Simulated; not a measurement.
# The substitutional impurity Bi_C in Be2C (Fm-3m) at charge −1, part 2 of 2

How does the lattice of Be2C (Fm-3m) respond to Bi_C at charge −1, and which states lie at the filling edge? The model is a cell of 36 host atoms with 1 C taken out and 1 Bi put in.

Plane-wave PAW DFT, LDA; relaxation and single points of a defect supercell at fixed charge in a uniform background.

So far: The starting structure; Geometry, LDA.

## (3) Levels and charges at this geometry

Level of this step: plane-wave PAW DFT, LDA; single point of a charged defect supercell on the structure relaxed with LDA; PAW set soft_1.

This run also reports how far each state near the gap is spread, and the spin density at the nuclei.

qm1_M2.point/input.yaml reads:

```yaml
crystal:
  checkpoint: "../qm1_M2.relax.run"
  host: checkpoint
total_charge: -1
basis:
  ecutwfc: 420
  xc_grid: 2
hamiltonian:
  xc: lda
  pseudopotentials: { kind: paw, paw: { folder: soft_1 }, xc_functional: pbe }
kpoints:
  mp_grid: { grid: [2, 2, 2], shift: [0.5, 0.5, 0.5] }
magnetization:
  spin_polarized: true
  initial_magnetization: 2
  spin_locking: { lock_magnetization: hard }
scf:
  occupations: { method: fixed }
  max_iter: 80
output:
  forces: true
  eigenvalues: true
  charged_corrections:
    epsilon: 6.91
    static_epsilon: 13.69
    defect_position: [0.5, 0.5, 0.666667]
  eigenstates: { localisation: true }
  populations: true
  efg: {}
checkpoint:
  write: "../qm1_M2.point.run"
  compress: false
  write_wavefunctions: false
  write_every: 100000
```

Launch:

```sh
> dft run input.yaml --threads 4 --pin off --max-ram 15073MiB --backend cpu --events-out ev --progress --plain --runs-dir out
```

Numbers of over 12 decimals in the logs are rounded to 6 here.

Log:

```text
[...]
Warning: at least one further symmetry operation maps every atom of the structure, as the run holds it, onto an atom to within 2.88e-5 (fractional), and is not used: no operation is sought that the atoms, as the run holds them, miss by more than 2.00e-5, [...]
crystal.checkpoint: the structure is that of <dir>, a `relax` run, at its step 8: its result, under lda at a charge of -1 e; 36 atoms read, 0 with a starting moment; no density is read with it (checkpoint.read); crystal.structure_sha256 for this input is
Bi: output.efg is read without spin–orbit coupling, which moves field gradients at and beside such atoms by some per cent and up to a factor of two; PAW files take it under magnetization.noncollinear and magnetization.spin_orbit
[...]
Crystal: 36 atoms, lattice volume = 233.190 Å³
Basis set: ecut = 420 eV, 4543 PW (Γ), exchange–correlation on 90×90×128 points (8 copies of the dense FFT grid, shifted against one another)
Bands: 91, of which v1, the nominal top of the filled ones, is band 54 counted from 1 (53 counted from 0)
Symmetry: 1 space group operations
[...]
k-points: 4 of 8 (time reversal used)
[...]
Starting moments: Σ|m| = 2 μB on 36 of 36 sites
[...]
SCF iter   1: F=—  HF=-16870.081593 eV  |F-HF|=—  |Δ(HF+E_count)|=         —  Δρ=4.78e-2 (↑4.64e-2 ↓4.78e-2)  dr2=2.72e1  dr2_m=4.58e-2  M=2.000 μB ∫|m|=2.000 μB  β_m=0.30  ethr=3.10e-3  ⟨swp⟩=5.8  Hψ=3382  notcnv=0  defer=260
[...]
SCF iter   9: F=-16861.566816 eV  HF=-16861.566816 eV  |F-HF|=3.16e-9  |Δ(HF+E_count)|=   2.12e-8  Δρ=7.66e-7 (↑7.66e-7 ↓7.59e-7)  dr2=5.43e-9  dr2_m=3.00e-11  M=2.000 μB ∫|m|=2.000 μB  ethr=6.85e-11  ⟨swp⟩=3.0  Hψ=1562  notcnv=0
SCF 1 converged in 9 iterations: F = -16861.566816 eV  dr2 = 5.43e-9
[...]
SCF converged after 9 iterations
[...]
Magnetization: 2.0000 μB (55.0000 up, 53.0000 down)
Absolute magnetization: 2.0000 μB (∫|ρ↑−ρ↓|, with the PAW one-centre terms)
[...]
Per-site moments (μB) at R_I (Å): [(0.00695667, 0.725677), (0.00879283, 0.744697), (0.028440, 0.733191), [... 33 left out ...]
Free energy (F): -16861.566816 eV
[...]
Internal energy: -16861.566816 eV  (E = F + TS)
E sigma→0 (E₀):  -16861.566816 eV
Fermi energy:    13.834441 (↑ 14.693823, ↓ 12.266940) eV
[...]
--- Forces (eV/Å), atoms counted from 1 ---
  atom   1  Be     0.00849478     0.00846599    -0.00105478
  atom   2  Be    -0.00275859    -0.00360413     0.00333220
  [... 1 atom left out ...]
  atom   4  Be     0.00226458     0.00223376    -0.00556308
  [... 2 atoms left out ...]
  atom   7  Be     0.01012344     0.00959324    -0.01237397
  [... 1 atom left out ...]
  atom   9  C      0.00015242     0.00031978     0.00009469
  [... 3 atoms left out ...]
  atom  13  Be     0.00204529    -0.01557464     0.00431621
  [... 3 atoms left out ...]
  atom  17  Be     0.01594750    -0.00226646    -0.00332501
  [... 4 atoms left out ...]
  atom  22  Be    -0.01601075     0.00197128     0.00472456
  [... 3 atoms left out ...]
  atom  26  Be    -0.00232372     0.01482353    -0.00283047
  [... 5 atoms left out ...]
  atom  32  Be    -0.01129965    -0.01025364     0.01324000
  [... 2 atoms left out ...]
  atom  35  Be    -0.00267424    -0.00263580     0.00569319
  atom  36  Bi     0.00002903     0.00035895     0.00098312
  max |Σ_I F_I| component: 1.13e-6 eV/Å
--- PAW observables at the nuclei: V_zz in 10²¹ V/m², potentials from the cell's mean, atoms counted from 1 ---
  [... 6 lines on atoms farther from the defect left out ...]
  atom   4  Be V_zz =    +0.280580   η = 0.2050   by run symmetry: allowed
            electrostatic potential = -247.866730 V   contact ρ = 232.586719 e/Å³   contact ρ_s (e/Å³): all electrons +0.097517, valence +0.110438
  [... 4 lines on atoms farther from the defect left out ...]
  atom   7  Be V_zz =    +0.234004   η = 0.1672   by run symmetry: allowed
[...]
atom   9  C  V_zz =    -2.488465   η = 0.2435   by run symmetry: allowed
[...]
atom  13  Be V_zz =    +0.177916   η = 0.7693   by run symmetry: allowed
[...]
atom  17  Be V_zz =    +0.174679   η = 0.7663   by run symmetry: allowed
[...]
atom  22  Be V_zz =    +0.177961   η = 0.7694   by run symmetry: allowed
[...]
atom  26  Be V_zz =    +0.174777   η = 0.7648   by run symmetry: allowed
[...]
atom  32  Be V_zz =    +0.230845   η = 0.1637   by run symmetry: allowed
[...]
atom  35  Be V_zz =    +0.276376   η = 0.2040   by run symmetry: allowed
[...]
atom  36  Bi V_zz =   -22.811341   η = 0.5037   by run symmetry: allowed
[...]
--- Charged-cell corrections in eV (Makov–Payne, q = -1.000 e, ε = 6.910 of the electrons, 13.690 with the ions) ---
[...]
E_corr1          = +0.471818  (monopole, q²α_M/2εL)
  F Makov-Payne    = n/a  (the rows are of the electrons' constant alone; dft place-levels tells what screens the charge)
[...]
--- Band table (eV; the first three rows and the last of 8) ---
[...]
[... further k-points left out ...]
--- Löwdin populations: 36 sites ---
  site symbol       q [e]    m [muB]
     0     Be      0.5260     0.0027
     1     Be      0.5448     0.0038
  [... 1 atom left out ...]
     3     Be      0.5522     0.0338
  [... 2 atoms left out ...]
     6     Be      0.5346     0.0089
  [... 1 atom left out ...]
     8      C      6.2800     0.0377
  [... 3 atoms left out ...]
    12     Be      0.5516     0.0321
  [... 3 atoms left out ...]
    16     Be      0.5526     0.0328
  [... 4 atoms left out ...]
    21     Be      0.5516     0.0321
  [... 3 atoms left out ...]
    25     Be      0.5526     0.0328
  [... 5 atoms left out ...]
    31     Be      0.5344     0.0089
  [... 2 atoms left out ...]
    34     Be      0.5537     0.0346
    35     Bi     16.9345     0.0257
  spilling = 0.080670 (of n_electrons = 108.000000)
```

Elapsed: 12 s, on 4 threads of Arm Neoverse V2, shared host; peak memory 0.83 GiB.

The column dr2 measures how far the density is from self-consistency, as an energy; F and HF (Harris–Foulkes) agree once it is small.

From eigenstates.tsv, first k-point; energies on the run's zero. The participation number counts the atoms that a state is spread over, of 36; bands count from 0.

```tsv
spin	band	energy (eV)	occupation	participation	largest share on	share
down	47	9.239	1.00	20.3	C30	0.10
down	48	9.371	1.00	22.9	C3	0.09
down	49	9.852	1.00	18.7	C30	0.08
down	50	10.943	1.00	14.1	Bi36	0.17
down	51	11.319	1.00	21.8	Bi36	0.09
down	52	12.091	1.00	9.7	Bi36	0.20
down	53	12.975	0.00	34.9	Bi36	0.04
down	54	14.311	0.00	31.6	C9	0.05
down	55	14.820	0.00	30.3	Be11	0.04
down	56	14.834	0.00	31.4	Be35	0.05
down	57	15.078	0.00	30.1	Be35	0.06
up	49	9.772	1.00	18.7	C33	0.08
up	50	10.838	1.00	14.4	Bi36	0.16
up	51	11.233	1.00	22.0	Bi36	0.09
up	52	11.997	1.00	9.8	Bi36	0.20
up	53	12.762	1.00	34.2	Bi36	0.05
up	54	14.079	1.00	31.8	C9	0.05
up	55	14.647	0.00	31.5	Be35	0.06
up	56	14.691	0.00	30.3	Be11	0.04
up	57	14.934	0.00	30.2	Be8	0.06
up	58	15.207	0.00	28.6	Be5	0.07
up	59	15.285	0.00	27.5	Be8	0.06
```

Under LDA at the first k-point of a 2×2×2 shifted mesh, the highest filled state is spin up, spread over 32 of 36 atoms, and the lowest empty one, 1.10 eV below it, is spin down, spread over 35 of 36 atoms.

Löwdin populations of the atoms near the centre, and their excess over far atoms of the same element, which can also hold differences between inequivalent host sites (the log counts sites from 0):

```tsv
atom	distance from the centre (Å)	electrons	excess
Bi36	0.01	16.934	-
Be32	2.17	0.534	-0.011
Be7	2.18	0.535	-0.011
Be13	2.19	0.552	0.006
Be17	2.20	0.553	0.007
Be22	2.20	0.552	0.006
Be26	2.21	0.553	0.007
Be4	2.21	0.552	0.006
```

The atoms' spheres hold 0.69 of the 2 μB, none over 0.04 μB.

Isotropic hyperfine couplings from the contact spin densities (Fermi contact term with core polarisation, no dipolar part), the largest:

```tsv
atom	isotope	distance from the centre (Å)	contact spin density (e/Å³)	A (MHz)
Bi36	209Bi	0.01	19.8	1071.4
C27	13C	3.02	1.08	89.9
C18	13C	3.02	1.08	89.9
C9	13C	3.01	1.00	83.7
C6	13C	4.27	0.715	59.5
C3	13C	4.27	0.710	59.2
C30	13C	3.06	0.659	54.9
C24	13C	3.09	0.652	54.3
C15	13C	3.09	0.652	54.3
C12	13C	3.09	0.651	54.2
```

## (4) Single point on the relaxed structure

qm1_M2.s4/input.yaml, as its differences from qm1_M2.point/input.yaml of step 3:

```diff
@@ -19,2 +19,3 @@
   max_iter: 80
+  eigensolver: { kind: davidson }
 output:
@@ -26,7 +27,4 @@
     defect_position: [0.5, 0.5, 0.666667]
-  eigenstates: { localisation: true }
-  populations: true
-  efg: {}
 checkpoint:
-  write: "../qm1_M2.point.run"
+  write: "../qm1_M2.s4.run"
   compress: false
```

Log:

```text
[...]
davidson cushion auto → on  (no smearing: the cushion is to keep the highest requested band from converging to the state above it; pin scf.eigensolver.cushion to override)
Crystal: 36 atoms, lattice volume = 233.190 Å³
Basis set: ecut = 420 eV, 4543 PW (Γ), exchange–correlation on 90×90×128 points (8 copies of the dense FFT grid, shifted against one another)
Bands: 91, of which v1, the nominal top of the filled ones, is band 54 counted from 1 (53 counted from 0)
Symmetry: 1 space group operations
[...]
k-points: 4 of 8 (time reversal used)
[...]
Starting moments: Σ|m| = 2 μB on 36 of 36 sites
[...]
iter 1 solved again at ethr=2.52e-2 eV; its pass at ethr=1.00e-1 eV (dr2=2.72e1 eV) is discarded
[...]
[... 1 atom left out ...]
  atom   4  Be     0.00227254     0.00224253    -0.00555368
  [... 2 atoms left out ...]
  atom   7  Be     0.01012568     0.00959080    -0.01236733
  [... 1 atom left out ...]
  atom   9  C      0.00015232     0.00032001     0.00009443
  [... 3 atoms left out ...]
  atom  13  Be     0.00203700    -0.01555721     0.00431102
  [... 3 atoms left out ...]
  atom  17  Be     0.01593213    -0.00225717    -0.00332059
  [... 4 atoms left out ...]
  atom  22  Be    -0.01599490     0.00196186     0.00472010
  [... 3 atoms left out ...]
  atom  26  Be    -0.00231679     0.01480717    -0.00282603
  [... 5 atoms left out ...]
  atom  32  Be    -0.01130108    -0.01025176     0.01323484
  [... 2 atoms left out ...]
  atom  35  Be    -0.00268143    -0.00264408     0.00568395
  atom  36  Bi     0.00002873     0.00035983     0.00098418
  max |Σ_I F_I| component: 3.70e-7 eV/Å
[...]
E_corr1          = +0.471818  (monopole, q²α_M/2εL)
[...]
--- Band table (eV; the first three rows and the last of 8) ---
[...]
[... further k-points left out ...]
[key lines of the parts left out:]
SCF converged after 9 iterations
Magnetization: 2.0000 μB (55.0000 up, 53.0000 down)
Free energy (F): -16861.566816 eV
Fermi energy:    13.834440 (↑ 14.693822, ↓ 12.266939) eV
```

Elapsed: 11 s, on 4 threads; peak memory 0.76 GiB; 42 s of CPU time.

The atoms' spheres hold 0.69 of the 2 μB, none over 0.04 μB.

## (5) Single point on the relaxed structure

qm1_M2.s5/input.yaml, as its differences from qm1_M2.s4/input.yaml of step 4:

```diff
@@ -19,3 +19,3 @@
   max_iter: 80
-  eigensolver: { kind: davidson }
+  mixing: { algorithm: broyden }
 output:
@@ -28,3 +28,3 @@
 checkpoint:
-  write: "../qm1_M2.s4.run"
+  write: "../qm1_M2.s5.run"
   compress: false
```

Log:

```text
[...]
Warning: This run holds its total moment fixed (magnetization.spin_locking.lock_magnetization: hard) and mixes its density by anderson or broyden (scf.mixing.algorithm, typed or taken by auto). [...]
[...]
Crystal: 36 atoms, lattice volume = 233.190 Å³
Basis set: ecut = 420 eV, 4543 PW (Γ), exchange–correlation on 90×90×128 points (8 copies of the dense FFT grid, shifted against one another)
Bands: 91, of which v1, the nominal top of the filled ones, is band 54 counted from 1 (53 counted from 0)
Symmetry: 1 space group operations
[...]
k-points: 4 of 8 (time reversal used)
[...]
Starting moments: Σ|m| = 2 μB on 36 of 36 sites
[...]
[... 1 atom left out ...]
  atom   4  Be     0.00227522     0.00224692    -0.00556683
  [... 2 atoms left out ...]
  atom   7  Be     0.01011882     0.00958874    -0.01238365
  [... 1 atom left out ...]
  atom   9  C      0.00015212     0.00032015     0.00009523
  [... 3 atoms left out ...]
  atom  13  Be     0.00204228    -0.01557811     0.00430248
  [... 3 atoms left out ...]
  atom  17  Be     0.01595192    -0.00226407    -0.00331057
  [... 4 atoms left out ...]
  atom  22  Be    -0.01601511     0.00196788     0.00470992
  [... 3 atoms left out ...]
  atom  26  Be    -0.00232169     0.01482730    -0.00281727
  [... 5 atoms left out ...]
  atom  32  Be    -0.01129481    -0.01024888     0.01324985
  [... 2 atoms left out ...]
  atom  35  Be    -0.00268437    -0.00264818     0.00569795
  atom  36  Bi     0.00002871     0.00035932     0.00098331
  max |Σ_I F_I| component: 6.40e-7 eV/Å
[...]
E_corr1          = +0.471818  (monopole, q²α_M/2εL)
[...]
--- Band table (eV; the first three rows and the last of 8) ---
[...]
[... further k-points left out ...]
[key lines of the parts left out:]
SCF converged after 13 iterations
Magnetization: 2.0000 μB (55.0000 up, 53.0000 down)
Free energy (F): -16861.566816 eV
Fermi energy:    13.834444 (↑ 14.693827, ↓ 12.266930) eV
```

It took 9.9 s on 4 threads; peak memory 0.75 GiB; 37 s of CPU time.

The atoms' spheres hold 0.69 of the 2 μB, none over 0.04 μB.

## (6) A series in threads

qm1_M2.s0/input.yaml, as its differences from qm1_M2.s5/input.yaml of step 5:

```diff
@@ -19,3 +19,2 @@
   max_iter: 80
-  mixing: { algorithm: broyden }
 output:
@@ -28,3 +27,3 @@
 checkpoint:
-  write: "../qm1_M2.s5.run"
+  write: "../qm1_M2.s0.run"
   compress: false
```

Single points on the same structure, on Arm Neoverse V2, shared host:

```tsv
setting	threads	energy less the last (eV)	largest force (eV/Å)	SCF cycles	time	peak memory (GiB)
1	1	0.0000	0.016	9	32 s	0.59
2	2	0.0000	0.016	9	17 s	0.61
4	4	0.0000	0.016	9	9 s	0.77
8	4	0.0000	0.016	9	8.9 s	0.76
```

## (7) Results

```yaml
charge: −1
total_moment: 2.00 μB, locked in the input
energy_over_the_lowest_state_of_this_charge_uncorrected: 0.76 eV
energy_gained_in_the_first_finished_relaxation_of_this_state_as_set_up: 12.30 eV, from the randomly displaced start
largest_displacement_from_the_ideal_sites: 0.37 Å
neighbours_of_bi36: Be 2.17, Be 2.17, Be 2.20, Be 2.20, Be 2.20, Be 2.20, Be 2.21, Be 2.22 Å
move_of_bi36_off_its_site: 0.00 Å
highest_filled_state_at_the_first_k_point: spin up, spread over 32 of 36 atoms
lowest_empty_state_at_the_first_k_point: 1.10 eV below it, spin down, spread over 35 of 36 atoms
largest_contact_hyperfine_coupling: 1071 MHz (209Bi, Bi36)
```

In words: At charge −1 the cell relaxes by 12.30 eV from its start (a figure that depends in part on that start) in its first finished relaxation; after the last one (LDA) atoms stand up to 0.37 Å from the ideal sites; at the first k-point the highest filled state is spread over 32 of 36 atoms and the lowest empty one lies 1.10 eV below it. Another run of this charge, with another spin or start, lies 0.76 eV lower under LDA at a 2×2×2 shifted mesh, so this is not the ground state. The energy fell by 12.298 eV from the randomly displaced start; against the sites as typed, Be35 ends farthest off, by 0.37 Å, once the mean shift is taken out. Keep in mind: the images are only 6.0 Å apart; LDA makes the gap too small and tends to spread out bound carriers; spin–orbit coupling, which can matter with heavy atoms, is left out.

[Logs are printed without paths, hosts, clocks, repeated set-up lines and the standing remarks that a program may print on its own settings, such as how far it seeks lower states.]

[Hosts, paths, dates, database ids (printed as entryN), source tags and the programs' standing remarks are cut or masked in the printed files.]

[A defect's name tells the site on which it was built; relaxed atoms can leave that site.]

[For some hosts the program warned that the k-mesh of the response run may be too coarse for force constants and the static dielectric constant; such warnings are not shown here.]
